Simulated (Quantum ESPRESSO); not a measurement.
The system is SiC (Moissanite 3C), space group F-43m.

```cif
data_structure
_symmetry_space_group_name_H-M 'P 1'
_symmetry_Int_Tables_number 1
_cell_length_a 3.0587
_cell_length_b 3.0587
_cell_length_c 3.0587
_cell_angle_alpha 60.000
_cell_angle_beta 60.000
_cell_angle_gamma 60.000
_cell_volume 20.23
loop_
_atom_site_label
_atom_site_type_symbol
_atom_site_fract_x
_atom_site_fract_y
_atom_site_fract_z
_atom_site_occupancy
Si1 Si 0.00000 0.00000 0.00000 1
C2 C 0.25000 0.25000 0.25000 1
```

Level of theory: DFT LDA, scalar-relativistic, plane waves, PseudoDojo norm-conserving pseudopotentials, in Quantum ESPRESSO 7.5. Settings: cutoff 82 Ry, 12×12×12 k-mesh, fixed occupations, acoustic sum rule “simple”.

Unit eigenvectors of the mass-weighted matrix after the sum rule; no LO-TO term.

Q: Predict the vibrational modes at Γ.

2 atoms give 6 modes, of which three are translations at zero and 3 are optical. In the optical mode the centre of mass rests, so C takes the share M(Si)/(M(C) + M(Si)) = 70 % of the kinetic energy. The highest mode in this list at Γ lies at 798.1 cm⁻¹.

Modes at Γ, with each element's share of the kinetic energy:

| mode | frequency (cm⁻¹) | symmetry | Si % | C % |
| --- | --- | --- | --- | --- |
| 1 | 0.0 | acoustic | 70 | 30 |
| 2 | 0.0 | acoustic | 70 | 30 |
| 3 | 0.0 | acoustic | 70 | 30 |
| 4 | 798.1 | T2 | 30 | 70 |
| 5 | 798.1 | T2 | 30 | 70 |
| 6 | 798.1 | T2 | 30 | 70 |

Displacements in mode 4 (798.1 cm⁻¹), the largest set to 1:
```
Si1  0.00 -0.43  0.00
C2   0.00  1.00  0.00
```

Measured cost of this study's runs, whether or not they are used above (LDA, SiC, 2 atoms, k-mesh 12×12×12, cutoff 82 Ry), on shared hosts:

| program | run | hardware | wall time |
| --- | --- | --- | --- |
| Quantum ESPRESSO's pw.x | SCF | 4 MPI ranks of AMD EPYC 7B13 (Zen 3) | 5.7 s |
| Quantum ESPRESSO's ph.x | phonons by linear response | 4 MPI ranks of AMD EPYC 7B13 (Zen 3) | 35 s |
| Quantum ESPRESSO's dynmat.x | zone-centre modes, IR and Raman | 1 thread of AMD EPYC 7B13 (Zen 3) | 0.6 s |

Each time is that of one step. Some steps read the files of earlier runs, which need not all be listed here.

[Host names and launcher messages were left out of these logs when they were recorded.]

[Logs are printed without paths, hosts, clocks, repeated set-up lines and the standing remarks that a program may print on its own settings, such as how far it seeks lower states.]

[Hosts, paths, dates, database ids (printed as entryN), source tags and the programs' standing remarks are cut or masked in the printed files.]
